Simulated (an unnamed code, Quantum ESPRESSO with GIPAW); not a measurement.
# C_Q, η_Q and the second-order shift of 27Al in AlCl3

A plane-wave PAW calculation (PBEsol, the unnamed code) gives this electric field gradient, in 10²¹ V/m² and Cartesian axes, at one Al site of AlCl3 (atom 7; AlCl6; site symmetry 2):

```
     -0.0198        0.0000       -0.0040
      0.0000       -0.0277        0.0000
     -0.0040        0.0000        0.0475
```

27Al has spin 5/2, Q = 0.1466 barn and |γ|/2π = 11.1031 MHz/T. The cell is the C2/m form of a database entry, atoms relaxed, static and at 0 K. 

**Task.** Find C_Q, η_Q and ν_Q, and the shift and width of the central transition under fast MAS at 16.4 T and 20 T.

1. The tensor is symmetric and traceless. Its eigenvalues, ordered by size, are V_xx = -0.0200, V_yy = -0.0277 and V_zz = 0.0477.

2. η_Q = (V_xx − V_yy)/V_zz = 0.161.

3. C_Q = eQV_zz/h. One unit of 10²¹ V/m² with one barn gives 24.18 MHz, so C_Q = 24.18 × 0.1466 × 0.0477 = 0.169 MHz. A spectrum shows its size, not its sign.

4. ν_Q = 3C_Q/[2I(2I−1)] = 0.025 MHz in size, and P_Q = |C_Q|√(1 + η²/3) = 0.170 MHz.

5. The resonances lie at ν0 = 182.09 and 222.06 MHz, so ν_Q/ν0 is 0.000 at most and second order holds. The centre of gravity moves by δ_Q = −(3/40)(P_Q/ν0)² F × 10⁶ ppm, with F = [I(I+1) − 3/4]/[I²(2I−1)²] = 0.08: -0.00523 ppm at 16.4 T and -0.00351 ppm at 20 T.

6. Summing the second-order term over orientations gives a full width of 0.0117 ppm (0.0021 kHz) and 0.00787 ppm (0.0017 kHz). In ppm both fall as 1/B²: (16.4/20)² = 0.672. The spinning rate must pass the static width for this shape to show cleanly.

Run time: 1.2 s on 4 threads of Arm Neoverse V1, shared host (unnamed code, SCF and fields at the nuclei, PBEsol, AlCl3, 8 atoms, k-mesh 4×4×3, cutoff 420 eV).

[Banner, clock, file and message-heading lines were taken out of the pw.x and gipaw.x logs.]

[Logs are printed without paths, hosts, clocks, repeated set-up lines and the standing remarks that a program may print on its own settings, such as how far it seeks lower states.]

[Hosts, paths, dates, database ids (printed as entryN), source tags and the programs' standing remarks are cut or masked in the printed files.]

[This study's Quantum ESPRESSO runs used a patched development version (8.0dev).]
